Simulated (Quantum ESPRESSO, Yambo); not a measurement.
# MoS2 (P6_3/mmc): Bethe-Salpeter spectra with Yambo, part 3 of 4

Wanted: excitons and ε₂ of MoS2 (P6_3/mmc), with cost.

Quantum ESPRESSO 7.5 and Yambo 5.3.0; PBE and many-body steps on it, plane waves. Known limits of the many-body steps: not at the basis limit; no spin-orbit coupling in some runs; coarse k mesh; bindings not settled in the k mesh.

So far. Step 7 (Excitons): The lowest state lies at 1.679 eV, 0.592 eV under the direct gap. Step 8 (Empty states on the mesh, 6×6×2 mesh, 102 bands): On this mesh the gap is 0.883 eV.

The database entry behind the starting cell differs from later determinations by our own check (about 0.3 % long), so it need not match the best structure at ambient conditions.

## 10. k mesh (6×6×2)

This step: Bethe-Salpeter equation on PBE with a scissors shift with spin-orbit coupling, plane waves, norm-conserving pseudopotentials.

bse5.in

```
optics
bss
bse
em1s
dipoles
rim_cut
RandQpts= 1000000
RandGvec= 1 RL
Chimod= "HARTREE"
BSKmod= "SEX"
BSEmod= "resonant"
BSSmod= "d"
BSENGexx= 20 Ry
BSENGBlk= 4 Ry
% BSEQptR
 1 | 1 |
%
% BSEBands
 49 | 60 |
%
% BEnRange
 0 | 4 | eV
%
% BDmRange
 0.1 | 0.1 | eV
%
BEnSteps= 81
% BLongDir
 1 | 0 | 0 |
%
% BndsRnXs
 17 | 102 |
%
NGsBlkXs= 4 Ry
% LongDrXs
 1 | 1 | 1 |
%
% KfnQP_E
 0.65 | 1.0 | 1.0 |
%
WRbsWF
FFTGvecs= 32 Ry
```

On the command line:

```bash
$ OMP_NUM_THREADS=4 mpirun -n 4 yambo -F bse5.in -J bse5 -C bse5 > bse5.log
```

What it wrote:

```text
 Yambo, version 5.3.0

 [02] CORE Variables Setup
 =========================

  [... cell, symmetries and grids as in the set-up ...]

  [02.05] Energies & Occupations
  ==============================

  [X] === General ===
  [X] Electronic Temperature                        :  0.000000  0.000000 [eV K]
  [X] Bosonic    Temperature                        :  0.000000  0.000000 [eV K]
  [X] Finite Temperature mode                       : no
  [X] El. density                                   :  0.48515E+24 [cm-3]
  [X] Fermi Level                                   :  11.00051 [eV]

  [X] === Gaps and Widths ===
  [X] Conduction Band Min                           :  0.883133 [eV]
  [X] Valence Band Max                              :  0.000000 [eV]
  [X] Filled Bands                                  :   52
  [X] Empty Bands                                   :   53  102
  [X] Direct Gap                                    :  1.621706 [eV]
  [X] Direct Gap localized at k                     :  13
  [X] Indirect Gap                                  :  0.883133 [eV]
  [X] Indirect Gap between kpts                     :   1   9
  [X] Last valence band width                       :  1.612398 [eV]
  [X] 1st conduction band width                     :  1.177397 [eV]

 [03] Transferred momenta grid and indexing
 ==========================================

 [BZ sampling] Q-grid is User defined and/or read from the database

 IBZ Q-points                                      :  14
 BZ  Q-points                                      :   72

 K/Q-points units:
 rlu = crystal or reduced units; cc = cartesian coordinates; iku = interal k-units

 Q [ 1]         [rlu]:  0.000000  0.000000  0.000000
 Q [ 2]         [rlu]:  0.000000  0.000000 -0.500000
[...]
Global Gauge                                     : length
  X matrix size                                    :   93
  X band range                                     :   17  102
  X e/h energy range                               : -1.000000 -1.000000 [eV]
  X Time ordering                                  : T
  X Hxc Kernel                                     : HARTREE
  X Drude frequency                                :  0.000000  0.000000
  X poles                                          :  100.0000 [o/o]
  RL vectors in the sum                            :  2275
  [r,Vnl] included                                 : yes
  Field direction                                  :  0.577350E-5  0.577350E-5  0.577350E-5
  BZ energy Double Grid                            : no
  BZ energy DbGd points                            : 0
  BZ Q point size factor                           : -1.000000
  X Optical Averaged directions                    : none

 [08] Bethe Salpeter Equation driver
 ===================================

  [08.01] Bethe Salpeter Equation @q1
  ===================================

   [08.01.01] Transition pre-analysis @q1
   ======================================

   [08.01.02] Transition Groups build-up @q1
   =========================================

   [BSK] Transition groups (total):  28
   [BSK] Size (resonant):  2304
   [BSK]         (total):  2304
   [BSK] N. of matrices :  1

   [08.01.03] Loading Dipoles @q1
   ==============================

   [08.01.04] Independent Particles properties @q1
   ===============================================

   ==========================================================

   [BSE] Exchange components :  1107
   [BSE] Correlation components :    93   809

    [08.01.05.01] Screened interaction header I/O
    =============================================

    [08.01.05.02] Main kernel loop
    ==============================

    [08.01.05.03] Wave-Function Phases
    ==================================

    [BSE] WF phases found       :  44.64286 [o/o]

   [08.01.06] BSE solver(s) @q1
   ============================

   [08.01.07] Diago Solver @q1
   ===========================

 [11] Game Over & Game summary
```

The job ended (4 MPI ranks of Arm Neoverse V2, shared host).

Numbers from this step:

| Property | Result |
| --- | --- |
| transitions in the window | 2304 |
| direct gap of the transition levels | 2.272 eV |
| lowest state | 1.969 eV |
| first strong exciton (over a fiftieth of the strongest listed) | 1.984 eV |
| binding of the lowest state below the direct gap | 0.3030 eV |
| Coulomb term of one mesh cell | 0.1677 eV |

The binding is 1.8 times the screened Coulomb term of one mesh cell (0.17 eV), so it is not shown settled.

The lowest state lies at 1.969 eV, 0.303 eV under the direct gap.

Field along x; broadening 0.1 eV; transition window only. Limits: finite bands, cutoff and mesh; exciton not shown settled in the k mesh. Table of ε₂ by photon energy; read off at these points:

```
photon energy (eV)    BSE  no electron-hole interaction
              0.00  0.114                        0.0936
              0.20  0.133                         0.108
              0.40  0.158                         0.125
              0.60  0.192                         0.148
              0.80  0.239                         0.178
              1.00  0.309                         0.219
              1.20  0.421                         0.279
              1.40  0.626                         0.370
              1.60   1.10                         0.526
              1.80   2.85                         0.844
              2.00   11.2                          1.75
              2.10   12.0                          3.08
              2.20   8.77                          6.78
              2.30   5.34                          11.9
              2.40   3.65                          10.5
              2.60   4.98                          5.60
              2.80   14.6                          4.48
              3.00   23.5                          11.2
              3.10   25.7                          14.4
              3.20   23.5                          18.5
              3.40   16.2                          26.0
              3.60     14                          18.3
              3.80   5.76                          16.1
              4.00   2.69                          9.25
```

The window of bands is narrower than in the first exciton run, so this row is not like for like with it.

## 11. Empty states on the mesh, 9×9×2 mesh, 102 bands

This step: Quantum ESPRESSO 7.5; DFT, PBE with spin-orbit coupling, plane waves, norm-conserving pseudopotentials.

pw.in

```
&control
  calculation = 'nscf'
  prefix = 'x'
  outdir = 'o'
  pseudo_dir = 'pseudo'
/
&system
  ibrav = 0
  nat = 6
  ntyp = 2
  ecutwfc = 72.0
  nbnd = 102
  force_symmorphic = .true.
  noncolin = .true.
  lspinorb = .true.
/
&electrons
  conv_thr = 1e-9
  electron_maxstep = 80
  diago_full_acc = .true.
  diago_thr_init = 5e-6
/
ATOMIC_SPECIES
  Mo 95.95 Mo.upf
  S 32.06 S.upf
CELL_PARAMETERS angstrom
  3.1690000000 -0.0000000000 0.0000000000
  -1.5845000000 2.7444345046 0.0000000000
  0.0000000000 0.0000000000 12.3240000000
ATOMIC_POSITIONS crystal
  Mo 0.3333333333 0.6666666667 0.2500000000
  Mo 0.6666666667 0.3333333333 0.7500000000
  S 0.3333333333 0.6666666667 0.6230000000
  S 0.6666666667 0.3333333333 0.1230000000
  S 0.3333333333 0.6666666667 0.8770000000
  S 0.6666666667 0.3333333333 0.3770000000
K_POINTS automatic
  9 9 2 0 0 0
```

On the command line:

```bash
$ OMP_NUM_THREADS=1 mpirun -n 16 pw.x -nk 4 -in pw.in > pw.out
```

What it wrote:

```text
[banner, memory and clock lines left out]
Program PWSCF v.7.5 starts

     Atomic positions and unit cell read from directory:
     o/x.save/

     Message from routine setup:
     using ibrav=0 with symmetry is DISCOURAGED, use correct ibrav instead

     bravais-lattice index     =            0
     lattice parameter (alat)  =       5.9885  a.u.
     unit-cell volume          =     723.3082 (a.u.)^3
     number of atoms/cell      =            6
     number of atomic types    =            2
     number of electrons       =        52.00
[...]
k = 0.0000 0.0000-0.1286 (  7394 PWs)   bands (ev):

[...]
23.2520  23.2520  23.2521  23.2521  26.1978  26.1980

          k = 0.0000 0.1283 0.0000 (  7430 PWs)   bands (ev):

[...]
20.9221  20.9221  21.2215  21.2215  21.4528  21.4528  21.6101  21.6101
    21.8669  21.8669  22.2648  22.2648  22.3797  22.3797  22.6811  22.6811
    23.5578  23.5578  23.7949  23.7949  25.1561  25.1561

          k = 0.0000 0.1283-0.1286 (  7416 PWs)   bands (ev):

     [... further k-points ...]

     highest occupied, lowest unoccupied level (ev):    11.0005   11.9586

     XML data file, pseudopotentials, collected wavefunctions
```

It took 30 s on 16 MPI ranks; peak memory 1.4 GiB; 8.1 min of CPU time.

Numbers from this step:

- gap: 0.9581 eV
- k of the valence top: 0, 0, 0
- k of the conduction bottom: 0.1111, 0.2222, 0
- least direct gap: 1.622 eV
- k points computed: 24
- lowest point of the top converged band, above the valence top: 12.91 eV

On this mesh the gap is 0.958 eV.

## 12. Conversion and set-up

This step: Yambo 5.3.0; conversion and set-up on PBE with spin-orbit coupling, plane waves, norm-conserving pseudopotentials.

On the command line:

```bash
$ (cd o/x.save; p2y > p2y.log; mv SAVE ../..); yambo > setup.log
```

What it wrote:

```text
 Yambo, version 5.3.0

 [02] CORE Variables Setup
 =========================

  [02.01] Unit cells
  ==================

  Cell kind             :  HCP
  Atoms in the cell     :  Mo  S
  number of Mo atoms    :  2
  number of S  atoms    :   4

  List of atomic masses
  Mass of Mo    :  95.95000
  Mass of S     :  32.06000

  List of atomic coordinates    : [cc]
  Mo1       : -0.29943E-09   3.4575       5.8222      order 1
  Mo2       :   2.99427   1.72874  17.46674  order 2
  S1       : -0.29943E-09   3.4575       14.509      order 3
[...]
Q [ 1]         [rlu]:  0.000000  0.000000  0.000000
 Q [ 2]         [rlu]:  0.000000  0.000000 -0.500000
 Q [ 3]         [rlu]: -0.26548E-17  0.11111       0.0000
[...]
Q [ 8]         [rlu]: -0.79644E-17  0.33333     -0.50000
 Q [ 9]         [rlu]: -0.10619E-16  0.44444       0.0000
 Q [10]         [rlu]: -0.10619E-16  0.44444     -0.50000
     [... 12 further rows ...]
 Q [23]         [rlu]:  0.333333  0.333333  0.000000
 Q [24]         [rlu]:  0.333333  0.333333 -0.500000

  [03.01] X indexes
  =================

   [03.01.01] Sigma indexes
   ========================

 [06] Game Over & Game summary
```

Hardware: 1 MPI rank.

(Part 3 of 4 ends here.)

[Paths, hosts, dates, memory and timing lines, banners, echoed tables and standing remarks are left out of the program output.]

[Logs are printed without paths, hosts, clocks, repeated set-up lines and the standing remarks that a program may print on its own settings, such as how far it seeks lower states.]

[Runs of the session that timed out or met a known fault of the program may be left out.]

[Hosts, paths, dates, database ids (printed as entryN), source tags and the programs' standing remarks are cut or masked in the printed files.]
